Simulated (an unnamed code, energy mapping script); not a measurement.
# CrB2: energy mapping under PBEsol

Aim: the exchange couplings of CrB2 from the energies of a few collinear orders, and the ordering temperature that they give.

Calculated with the unnamed code; PBEsol; plane waves, collinear spin, no spin–orbit coupling.

The experiments to compare with:

“Low-temperature properties of single-crystal CrB2” (2014, arxiv:1412.1629) reports for CrB2, hexagonal C32 (AlB2-type), by specific heat (float-zoned single crystal, 99% 11B enriched): ordering temperature (Neel temperature, entropy-conserving construction) 88.5 K [from entropy-conserving construction; transition width roughly ±1.5 K].

In doubt: warnings of the run leave room for a lower electronic state (steps 5, 6), so energies may not be the lowest and differences between runs may mislead.

### Step 1. Starting point

Symmetry: P6/mmm, No. 191, hexagonal system. The conventional cell has a = 2.970 Å, b = 2.970 Å, c = 3.070 Å, α = 90.00°, β = 90.00°, γ = 120.00°. Cr has 12 B at 2.30 Å nearest. Nearest to B lie 3 B at 1.71 Å and 6 Cr at 2.30 Å. Farther neighbours are not listed.

No correction acts on the open shell here, which makes this the cheap baseline.

### Step 2. Order 1: parallel, cell A of 6 atoms

Each cell gets its own parallel run on the same mesh, so that most of the mesh error cancels in the differences.

File input.yaml:

```yaml
crystal:
  lattice:
    - [2.97, 0.0, 0.0]
    - [1.485, -2.572095449, -3.07]
    - [1.485, 2.572095449, -3.07]
  atoms:
    - { symbol: Cr, position: [0.0, 0.0, 0.0], spin: 2.5 }
    - { symbol: Cr, position: [0.5, 0.5, 0.5], spin: 2.5 }
    - { symbol: B, position: [0.25, 0.416666667, 0.083333334] }
    - { symbol: B, position: [0.75, 0.916666666, 0.583333333] }
    - { symbol: B, position: [0.75, 0.583333334, 0.916666666] }
    - { symbol: B, position: [0.25, 0.083333334, 0.416666666] }
magnetization:
  spin_polarized: true
kpoints:
  mp_grid: { grid: [14, 14, 14] }
hamiltonian:
  xc: pbesol
scf:
  occupations: { method: fermi_dirac, width: 0.1 }
output:
  eigenvalues: true
```

Started as:

```console
dft run input.yaml --threads 4 --pin off --max-ram 8192MiB --backend cpu --events-out ev --progress --plain --runs-dir out
```

Numbers of over 12 decimals in the logs are rounded to 6 here.

Log:

```text
Engine: dft, aarch64-unknown-linux-gnu
Pseudopotentials: kind: paw
Pseudopotential: Cr, paw, valence charge 14, recommended cutoff 420 eV (normal), Cr.paw
Pseudopotential: B, paw, valence charge 3, recommended cutoff 420 eV (normal), B.paw
Functional definition: PBEsol
  exchange = pbesol_x
  correlation = pbesol_c
Crystal: 6 atoms, lattice volume = 46.904 Å³
Basis set: ecut = 420 eV, 907 PW (Γ)
Bands: 29, of which v1, the nominal top of the filled ones, is band 20 counted from 1 (19 counted from 0)
Symmetry: 16 space group operations
Space group: P6/mmm (ITA 191), of the structure as read, at distance tolerance 3.6e-5 Å
Magnetic group: BNS 191.233 (UNI 1463), of the structure as read, at distance tolerance 3.6e-5 Å
k-points: 428 of 2744
Non-local potential: Cr, projectors of the file, l = 0: 3, l = 1: 2, l = 2: 3, l = 3: 1
Non-local potential: B, projectors of the file, l = 0: 2, l = 1: 2, l = 2: 1
PAW form: soft (Blöchl's): semilocal exchange-correlation on the pseudo side does not see the compensation charge
PAW frozen core: Cr, regenerated for the run's functional, and the local potential with it (the file was generated under x = pbe(κ = 0.804, μ = 0.219515), c = pbe(β = 0.066725))
PAW frozen core: B, regenerated for the run's functional, and the local potential with it (the file was generated under x = pbe(κ = 0.804, μ = 0.219515), c = pbe(β = 0.066725))
PAW one-centre angular grid: Cr, 590 points (default); XC on 64 Gauss nodes
PAW one-centre angular grid: B, 110 points (default); XC on 64 Gauss nodes
Initial density: superposition of atomic densities (chi_scale 0.1, normalization cell)
Starting moments: Σ|m| = 5 μB on 2 of 6 sites
Initial wavefunctions: pseudopotential atomic-orbital guess
Functional: x = pbesol(κ = 0.804, μ = 0.123457), c = pbesol(β = 0.046)
SCF iter   1: F=—  HF=-7322.069461 eV  |F-HF|=—  |Δ(HF+E_count)|=         —  Δρ=2.40e-1 (↑2.40e-1 ↓6.53e-2)  dr2=4.58e1  dr2_m=5.11e0  M=1.000 μB ∫|m|=1.088 μB  β_m=0.30  ethr=3.10e-3  ⟨swp⟩=5.6  Hψ=96509  notcnv=0
Mixer restart at iter 1: flushing history
preconditioner: auto → Kerker (q_TF=auto, 2.657 Å⁻¹)  [metal: Δε(μ)=0.001 eV  Ē_g=9.702 eV  σ=0.100 eV  W_gap=0.00  n_scr=16 (ndim 8)  ℏωp=26.6 eV  f_vac=0.000  D(μ)=3.48/eV (n_scr^D=40)]
spin=Collinear: Kerker preconditioning applied to the charge; magnetization (m = ρ↑ − ρ↓) channel mixes plain (no charge-response kernel on spin).
SCF iter   2: F=—  HF=-7314.283062 eV  |F-HF|=—  |Δ(HF+E_count)|=    7.79e0  Δρ=1.12e-1 (↑1.12e-1 ↓4.02e-2)  dr2=1.11e1  dr2_m=1.44e0  M=1.525 μB ∫|m|=1.571 μB  β_m=0.42  ethr=3.10e-3  ⟨swp⟩=3.3  Hψ=64646  notcnv=0  defer=90
SCF iter   3: F=—  HF=-7310.800790 eV  |F-HF|=—  |Δ(HF+E_count)|=    3.48e0  Δρ=2.65e-2 (↑2.65e-2 ↓1.83e-2)  dr2=5.08e-1  dr2_m=4.53e-2  M=2.321 μB ∫|m|=2.411 μB  β_m=0.60  ethr=3.10e-3  ⟨swp⟩=3.3  Hψ=55811  notcnv=0  defer=53
SCF iter   4: F=—  HF=-7311.067565 eV  |F-HF|=—  |Δ(HF+E_count)|=   2.67e-1  Δρ=8.56e-3 (↑7.36e-3 ↓8.56e-3)  dr2=4.97e-2  dr2_m=4.25e-3  M=2.305 μB ∫|m|=2.444 μB  β_m=0.61  ethr=1.27e-3  ⟨swp⟩=2.1  Hψ=54875  notcnv=0  defer=108
SCF iter   5: F=—  HF=-7311.229421 eV  |F-HF|=—  |Δ(HF+E_count)|=   1.62e-1  Δρ=6.96e-3 (↑3.71e-3 ↓6.96e-3)  dr2=4.61e-2  dr2_m=2.17e-3  M=2.287 μB ∫|m|=2.438 μB  β_m=0.80  ethr=1.24e-4  ⟨swp⟩=3.0  Hψ=47612  notcnv=0  defer=108
SCF iter   6: F=—  HF=-7311.271812 eV  |F-HF|=—  |Δ(HF+E_count)|=   4.24e-2  Δρ=3.96e-3 (↑3.96e-3 ↓2.79e-3)  dr2=7.74e-4  dr2_m=4.78e-3  M=2.202 μB ∫|m|=2.342 μB  β_m=0.90  ethr=1.15e-4  ⟨swp⟩=2.2  Hψ=43402  notcnv=0  defer=108
SCF iter   7: F=—  HF=-7311.270894 eV  |F-HF|=—  |Δ(HF+E_count)|=   9.19e-4  Δρ=1.59e-3 (↑1.59e-3 ↓1.27e-3)  dr2=4.36e-5  dr2_m=8.67e-4  M=2.182 μB ∫|m|=2.314 μB  β_m=0.95  ethr=1.93e-6  ⟨swp⟩=2.1  Hψ=41147  notcnv=0  defer=107
SCF iter   8: F=—  HF=-7311.270847 eV  |F-HF|=—  |Δ(HF+E_count)|=   4.67e-5  Δρ=9.74e-4 (↑9.74e-4 ↓7.75e-4)  dr2=1.86e-5  dr2_m=3.25e-4  M=2.170 μB ∫|m|=2.299 μB  β_m=0.98  ethr=1.09e-7  ⟨swp⟩=2.2  Hψ=36205  notcnv=0  defer=107
SCF iter   9: F=—  HF=-7311.270810 eV  |F-HF|=—  |Δ(HF+E_count)|=   3.71e-5  Δρ=1.09e-4 (↑1.09e-4 ↓5.05e-5)  dr2=2.66e-6  dr2_m=2.50e-6  M=2.155 μB ∫|m|=2.279 μB  β_m=0.99  ethr=4.64e-8  ⟨swp⟩=2.3  Hψ=39797  notcnv=0  defer=107
SCF iter  10: F=—  HF=-7311.270809 eV  |F-HF|=—  |Δ(HF+E_count)|=   8.56e-7  Δρ=2.27e-5 (↑1.24e-5 ↓2.27e-5)  dr2=2.14e-7  dr2_m=1.02e-7  M=2.154 μB ∫|m|=2.279 μB  β_m=0.99  ethr=6.64e-9  ⟨swp⟩=2.4  Hψ=38448  notcnv=0  defer=107
SCF iter  11: F=—  HF=-7311.270809 eV  |F-HF|=—  |Δ(HF+E_count)|=   4.68e-8  Δρ=4.21e-6 (↑4.21e-6 ↓3.52e-6)  dr2=2.50e-8  dr2_m=1.27e-9  M=2.154 μB ∫|m|=2.278 μB  β_m=1.00  ethr=5.36e-10  ⟨swp⟩=1.5  Hψ=30097  notcnv=0  defer=107
SCF iter  12: F=-7311.270809 eV  HF=-7311.270809 eV  |F-HF|=4.84e-10  |Δ(HF+E_count)|=   2.70e-9  Δρ=9.71e-7 (↑9.71e-7 ↓5.35e-7)  dr2=5.98e-10  dr2_m=3.98e-11  M=2.154 μB ∫|m|=2.278 μB  ethr=6.24e-11  ⟨swp⟩=1.9  Hψ=70744  notcnv=0
SCF 1 converged in 12 iterations: F = -7311.270809 eV  dr2 = 5.98e-10
  greatest PAW one-centre occupation: 1.000 electrons in one spin orbital (limit 2), on the Cr atom at site 1 (counted from 0), in its partial waves of l = 0
the search or the solves at the SCF's close seem to have found levels that the self-consistency loop had missed (the run counts 11). By its estimate they hold under 1e-12 electrons; where the run keeps them, the occupations were computed again with them
SCF converged after 12 iterations
Magnetization: 2.1537 μB (21.0769 up, 18.9231 down)
Absolute magnetization: 2.2780 μB (∫|ρ↑−ρ↓|, with the PAW one-centre terms)
Spin contamination: 0.0256 ħ² per cell (⟨S²⟩ above its minimum at these occupations)
Per-site moments (μB) at R_I (Å): [(1.010647, 0.949335), (1.010647, 0.949335), (-0.00883734, 0.707326), (-0.00883734, 0.707326), (-0.00883734, 0.707326), (-0.00883734, 0.707326)]
Free energy (F): -7311.270809 eV
Harris-Foulkes:  -7311.270809 eV  (|F-HF|=4.84e-10)
Internal energy: -7311.127701 eV  (E = F + TS)
E sigma→0 (E₀):  -7311.199255 eV
Entropy (-TS):   -0.143108 eV (-23.851 meV/atom)
Fermi energy:    16.408423 eV
--- Per-component energies (eV) ---
  E_band       = -278.766098
  E_kinetic    = 890.188579
  E_local      = -2929.392325  (includes V_loc(G=0)·N_el)
  E_nonlocal   = 206.888188
  E_hartree    = 1278.420180
  E_xc         = -408.904897
  E_vxc        = -512.445635  (∫ρ·V_xc dr)
  E_paw        = -2637.999598  (= ΣΔE_a)
  E_vpaw       = -490.844744  (= ΣTr[D̂ρ^β])
  E_aug_tail   = 0.000790  (compensation charges beyond the density's cutoff)
  E_ewald      = -3710.707461
  E_core_change = 0.378843  (= ΣΔE_core)
  E_smearing   = -0.143108  (= −TS)
  E_closure    = 0.000000  (closes the sum)
  Σ components = -7311.270809   (vs F -7311.270809, Δ=0.00e0)
--- Band table (eV; the first three rows and the last of 856) ---
  k-point 0 ↑: bands = [... 16 lower, 12.7226, 13.6037, 15.9695, 15.9696, 16.2523, 16.5528, 18.5177, 18.5178, ... 5 higher]
  k-point 1 ↑: bands = [... 16 lower, 12.5858, 13.6833, 15.9349, 16.0073, 16.2386, 16.5219, 18.3834, 18.3938, ... 5 higher]
  k-point 2 ↑: bands = [... 16 lower, 12.6267, 13.8074, 15.8282, 16.1044, 16.1966, 16.4288, 18.0840, 18.1252, ... 5 higher]
  k-point 427 ↓: bands = [... 16 lower, 13.0601, 13.0601, 17.4494, 17.4494, 17.5218, 17.5218, 17.9000, 17.9000, ... 5 higher]
```

Wall time 63 s (4 threads of Arm Neoverse N1, shared host); peak memory 1 GiB.

Spin moment in the sphere by atom:

```
atom  spin moment in the sphere (μB)
 Cr1                            1.01
 Cr2                            1.01
  B3                           -0.01
  B4                           -0.01
  B5                           -0.01
  B6                           -0.01
```

The run ends ferromagnetic.

### Step 3. Compensated +− start in cell A (6 atoms)

This order reverses 4 of the 6 neighbours at 2.97 Å, 2 of the 2 neighbours at 3.07 Å and 4 of the 12 neighbours at 4.27 Å, counted for an average magnetic atom.

input.yaml: that of step 2 with these lines changed.

```diff
@@ -7,3 +7,3 @@
     - { symbol: Cr, position: [0.0, 0.0, 0.0], spin: 2.5 }
-    - { symbol: Cr, position: [0.5, 0.5, 0.5], spin: 2.5 }
+    - { symbol: Cr, position: [0.5, 0.5, 0.5], spin: -2.5 }
     - { symbol: B, position: [0.25, 0.416666667, 0.083333334] }
```

Log:

```text
[...]
Crystal: 6 atoms, lattice volume = 46.904 Å³
Basis set: ecut = 420 eV, 907 PW (Γ)
Bands: 29, of which v1, the nominal top of the filled ones, is band 20 counted from 1 (19 counted from 0)
Symmetry: 8 space group operations
[...]
k-points: 428 of 2744
[...]
Starting moments: Σ|m| = 5 μB on 2 of 6 sites
Starting magnetic order: antiferromagnet; a translation exchanges its spin sublattices: spin-degenerate at every k-point
[...]
WARN: the translation (0.5, 0.5, 0.5) carries every atom to within crystal.symmetry.tolerance of an atom of its element with the starting moment reversed, but both spin channels are solved: site 4 translated lies 8.66e-10 (fractional; 3.07e-9 Å) from site 5 (counted from 0 in this solve's list of atoms, which can differ from the deck's where the deck declares a space group, asks for a supercell or sets defects), and  [...]
SCF iter   1: F=—  HF=-7321.965005 eV  |F-HF|=—  |Δ(HF+E_count)|=         —  Δρ=1.72e-1 (↑1.72e-1 ↓1.72e-1)  dr2=4.60e1  dr2_m=4.47e0  M=-0.000 μB ∫|m|=1.319 μB  β_m=0.30  ethr=3.10e-3  ⟨swp⟩=5.7  Hψ=99564  notcnv=0  defer=2
[...]
SCF iter  15: F=-7311.244108 eV  HF=-7311.244108 eV  |F-HF|=1.24e-9  |Δ(HF+E_count)|=   1.43e-9  Δρ=7.50e-7 (↑6.28e-7 ↓7.50e-7)  dr2=1.35e-9  dr2_m=1.07e-11  M=0.000 μB ∫|m|=2.583 μB  ethr=2.55e-11  ⟨swp⟩=1.0  Hψ=68388  notcnv=0
SCF 1 converged in 15 iterations: F = -7311.244108 eV  dr2 = 1.35e-9
[...]
SCF converged after 15 iterations
an eigenvalue changed by more than its tolerance at an iteration that met the thresholds in force, so the SCF went on 2 times, its first undamped step at iteration 13: the last check found none over its tolerance
Magnetization: 0.0000 μB (20.0000 up, 20.0000 down)
Absolute magnetization: 2.5867 μB (∫|ρ↑−ρ↓|, with the PAW one-centre terms)
[...]
Per-site moments (μB) at R_I (Å): [(1.111847, 0.949335), (-1.111843, 0.949335), (5.3867385128378546e-8, 0.707326), (5.3867385216075467e-8, 0.707326), (5.3867385134828913e-8, 0.707326), (5.386738516629706e-8, 0.707326)]
Free energy (F): -7311.244108 eV
[...]
Internal energy: -7311.107304 eV  (E = F + TS)
E sigma→0 (E₀):  -7311.175706 eV
Entropy (-TS):   -0.136804 eV (-22.801 meV/atom)
Fermi energy:    16.517869 eV
[...]
--- Band table (eV; the first three rows and the last of 856) ---
  k-point 0 ↑: bands = [... 16 lower, 13.1209, 13.6355, 16.2431, 16.3148, 17.0140, 17.0717, 18.7473, 18.9112, ... 5 higher]
  k-point 1 ↑: bands = [... 16 lower, 12.8972, 13.8062, 16.2736, 16.2768, 16.9778, 17.0569, 18.6224, 18.7871, ... 5 higher]
  k-point 2 ↑: bands = [... 16 lower, 12.8054, 14.0270, 16.1548, 16.3474, 16.8822, 17.0167, 18.3364, 18.5141, ... 5 higher]
  k-point 427 ↓: bands = [... 16 lower, 12.7240, 12.7267, 16.2714, 16.6839, 17.1948, 17.3713, 17.5676, 17.6897, ... 5 higher]
```

Wall time 81 s (4 threads); peak memory 1.1 GiB.

Spin moment in the sphere by atom:

```
atom  spin moment in the sphere (μB)
 Cr1                            1.11
 Cr2                           -1.11
  B3                            0.00
  B4                            0.00
  B5                            0.00
  B6                            0.00
```

The run ends antiferromagnetic, 11.77 meV a magnetic atom above the parallel order of its cell (energies taken at zero occupation width, not the printed F).

### Step 4. Parallel start in cell B (6 atoms)

The parallel order again, as the reference for this cell.

This run holds the same structure in another cell (b 4.272 → 2.970 Å, c 4.272 → 6.140 Å, α 74.0 → 90.0°, β 69.7 → 90.0°, γ 69.7 → 120.0°).

input.yaml, the sections that differ from step 3:

```yaml
crystal:
  lattice:
    - [2.97, 0.0, 0.0]
    - [-1.485, 2.572095449, 0.0]
    - [0.0, 0.0, 6.14]
  atoms:
    - { symbol: Cr, position: [0.0, 0.0, 0.0], spin: 2.5 }
    - { symbol: Cr, position: [0.0, 0.0, 0.5], spin: 2.5 }
    - { symbol: B, position: [0.333333333, 0.666666667, 0.25] }
    - { symbol: B, position: [0.333333333, 0.666666667, 0.75] }
    - { symbol: B, position: [0.666666667, 0.333333333, 0.25] }
    - { symbol: B, position: [0.666666667, 0.333333333, 0.75] }
kpoints:
  mp_grid: { grid: [15, 15, 7] }
# magnetization, hamiltonian, scf, output: as in step 3
```

Log:

```text
[...]
Crystal: 6 atoms, lattice volume = 46.904 Å³
Basis set: ecut = 420 eV, 909 PW (Γ)
Bands: 29, of which v1, the nominal top of the filled ones, is band 20 counted from 1 (19 counted from 0)
Symmetry: 48 space group operations
[...]
k-points: 108 of 1575
[...]
Starting moments: Σ|m| = 5 μB on 2 of 6 sites
[...]
k-point 0 ↑: bands = [... 16 lower, 14.3813, 14.7534, 14.7534, 15.4810, 15.4810, 15.8428, 15.9696, 15.9696, ... 5 higher]
  k-point 1 ↑: bands = [... 16 lower, 14.4038, 14.4401, 14.4401, 15.7696, 15.8574, 15.8574, 15.8707, 15.8707, ... 5 higher]
  k-point 2 ↑: bands = [... 16 lower, 14.4456, 14.6118, 14.6118, 15.5634, 15.5730, 15.5730, 16.4931, 16.4931, ... 5 higher]
  k-point 107 ↓: bands = [... 16 lower, 13.0910, 13.0910, 17.4912, 17.5110, 17.5110, 17.6219, 17.9436, 17.9436, ... 5 higher]
[key lines of the parts left out:]
SCF converged after 12 iterations
Magnetization: 2.1533 μB (21.0767 up, 18.9233 down)
Free energy (F): -7311.270863 eV
Fermi energy:    16.408659 eV
```

Wall time 14 s (4 threads); peak memory 0.51 GiB.

The run ends ferromagnetic. For each magnetic atom its energy differs from the parallel run of the first cell by -0.04 meV, an error that one common reference would have brought in.

### Step 5. Run 4 (compensated +−; cell B, 6 atoms)

This order reverses 0 of the 6 neighbours at 2.97 Å, 2 of the 2 neighbours at 3.07 Å and 12 of the 12 neighbours at 4.27 Å, counted for an average magnetic atom.

input.yaml: that of step 4 with these lines changed.

```diff
@@ -7,3 +7,3 @@
     - { symbol: Cr, position: [0.0, 0.0, 0.0], spin: 2.5 }
-    - { symbol: Cr, position: [0.0, 0.0, 0.5], spin: 2.5 }
+    - { symbol: Cr, position: [0.0, 0.0, 0.5], spin: -2.5 }
     - { symbol: B, position: [0.333333333, 0.666666667, 0.25] }
```

Log:

```text
[...]
Crystal: 6 atoms, lattice volume = 46.904 Å³
Basis set: ecut = 420 eV, 909 PW (Γ)
Bands: 29, of which v1, the nominal top of the filled ones, is band 20 counted from 1 (19 counted from 0)
Symmetry: 24 space group operations
[...]
k-points: 108 of 1575
[...]
Starting moments: Σ|m| = 5 μB on 2 of 6 sites
[...]
k-point 0 ↑: bands = [... 16 lower, 14.5542, 15.2356, 15.2356, 15.4899, 15.4899, 16.4013, 16.4013, 16.5898, ... 5 higher]
  k-point 1 ↑: bands = [... 16 lower, 14.6061, 14.7341, 14.7341, 16.0332, 16.0332, 16.2884, 16.2884, 16.5308, ... 5 higher]
  k-point 2 ↑: bands = [... 16 lower, 14.6465, 14.7484, 14.7484, 16.0194, 16.0194, 16.3770, 16.6874, 16.6874, ... 5 higher]
  k-point 107 ↓: bands = [... 16 lower, 12.8943, 12.8943, 16.0451, 16.9988, 16.9988, 17.4705, 17.6220, 17.6220, ... 5 higher]
[key lines of the parts left out:]
SCF converged after 15 iterations
Magnetization: 0.0004 μB (20.0002 up, 19.9998 down)
Free energy (F): -7311.232095 eV
Fermi energy:    16.414095 eV
```

Elapsed: 18 s, on 4 threads; peak memory 0.54 GiB; 67 s of CPU time.

The run ends antiferromagnetic, 26.72 meV a magnetic atom above the parallel order of its cell (energies taken at zero occupation width, not the printed F).

### Step 6. Order 5: parallel, cell C of 6 atoms

The parallel order again, as the reference for this cell.

This run holds the same structure in another cell (b 2.970 → 3.070 Å, c 6.140 → 5.144 Å, γ 120.0 → 90.0°).

input.yaml, the sections that differ from step 5:

```yaml
crystal:
  lattice:
    - [-2.97, 0.0, 0.0]
    - [0.0, 0.0, -3.07]
    - [0.0, -5.144190898, 0.0]
  atoms:
    - { symbol: Cr, position: [0.5, 0.0, 0.5], spin: 2.5 }
    - { symbol: Cr, position: [0.0, 0.0, 0.0], spin: 2.5 }
    - { symbol: B, position: [0.500000001, 0.5, 0.166666666] }
    - { symbol: B, position: [0.0, 0.5, 0.666666666] }
    - { symbol: B, position: [0.0, 0.5, 0.333333334] }
    - { symbol: B, position: [0.499999999, 0.5, 0.833333334] }
kpoints:
  mp_grid: { grid: [13, 13, 8] }
# magnetization, hamiltonian, scf, output: as in step 5
```

Log:

```text
[...]
Crystal: 6 atoms, lattice volume = 46.904 Å³
Basis set: ecut = 420 eV, 895 PW (Γ)
Bands: 29, of which v1, the nominal top of the filled ones, is band 20 counted from 1 (19 counted from 0)
Symmetry: 16 space group operations
[...]
k-points: 245 of 1352
[...]
Starting moments: Σ|m| = 5 μB on 2 of 6 sites
[...]
k-point 0 ↑: bands = [... 16 lower, 12.7207, 13.6037, 15.5923, 15.9671, 15.9674, 16.4173, 16.9092, 18.5165, ... 5 higher]
  k-point 1 ↑: bands = [... 16 lower, 12.7482, 13.4878, 15.6061, 15.9526, 16.1651, 16.4223, 16.8415, 18.1958, ... 5 higher]
  k-point 2 ↑: bands = [... 16 lower, 12.8229, 13.2293, 15.6454, 15.9106, 16.4531, 16.6628, 16.6895, 17.5622, ... 5 higher]
  k-point 244 ↓: bands = [... 16 lower, 12.2056, 12.2056, 17.5745, 17.5745, 17.8203, 17.8203, 19.3259, 19.3259, ... 5 higher]
[key lines of the parts left out:]
SCF converged after 12 iterations
Magnetization: 2.1667 μB (21.0834 up, 18.9166 down)
Free energy (F): -7311.271022 eV
Fermi energy:    16.408244 eV
```

The job ended after 35 s (4 threads; peak memory 0.74 GiB).

The run ends ferromagnetic. For each magnetic atom its energy differs from the parallel run of the first cell by -0.23 meV, an error that one common reference would have brought in.

### Step 7. Compensated +− start in cell C (6 atoms)

This order reverses 4 of the 6 neighbours at 2.97 Å, 0 of the 2 neighbours at 3.07 Å and 8 of the 12 neighbours at 4.27 Å, counted for an average magnetic atom.

input.yaml: that of step 6 with these lines changed.

```diff
@@ -7,3 +7,3 @@
     - { symbol: Cr, position: [0.5, 0.0, 0.5], spin: 2.5 }
-    - { symbol: Cr, position: [0.0, 0.0, 0.0], spin: 2.5 }
+    - { symbol: Cr, position: [0.0, 0.0, 0.0], spin: -2.5 }
     - { symbol: B, position: [0.500000001, 0.5, 0.166666666] }
```

Log:

```text
[...]
Crystal: 6 atoms, lattice volume = 46.904 Å³
Basis set: ecut = 420 eV, 895 PW (Γ)
Bands: 29, of which v1, the nominal top of the filled ones, is band 20 counted from 1 (19 counted from 0)
Symmetry: 8 space group operations
[...]
k-points: 245 of 1352
[...]
Starting moments: Σ|m| = 5 μB on 2 of 6 sites
[...]
k-point 0 ↑: bands = [... 16 lower, 13.5643, 13.6297, 15.7219, 16.3496, 16.6405, 16.8394, 17.5350, 18.8525, ... 5 higher]
  k-point 1 ↑: bands = [... 16 lower, 13.5383, 13.6126, 15.7275, 16.5225, 16.6337, 16.8184, 17.4200, 18.5528, ... 5 higher]
  k-point 2 ↑: bands = [... 16 lower, 13.3280, 13.7445, 15.7414, 16.6169, 16.7653, 16.9695, 17.1184, 18.0164, ... 5 higher]
  k-point 244 ↓: bands = [... 16 lower, 12.0825, 12.0982, 16.1711, 16.7874, 17.2361, 17.9481, 18.6785, 18.7989, ... 5 higher]
[key lines of the parts left out:]
SCF converged after 11 iterations
Magnetization: 0.0000 μB (20.0000 up, 20.0000 down)
Free energy (F): -7311.332303 eV
Fermi energy:    16.444395 eV
```

Run time: 18 s. Hardware: 4 threads; peak memory 0.7 GiB.

The run ends antiferromagnetic, 39.51 meV a magnetic atom below the parallel order of its cell (energies taken at zero occupation width, not the printed F).

(Part 1 of 2 ends here.)

[Logs and program files are shortened in this print: banners, set-up blocks, solver, clock and traceback lines can be left out without a mark of their own.]

[Logs are printed without paths, hosts, clocks, repeated set-up lines and the standing remarks that a program may print on its own settings, such as how far it seeks lower states.]

[Hosts, paths, dates, database ids (printed as entryN), source tags and the programs' standing remarks are cut or masked in the printed files.]

[Where a cell is said to come from a database of computed structures, the database is the Materials Project.]
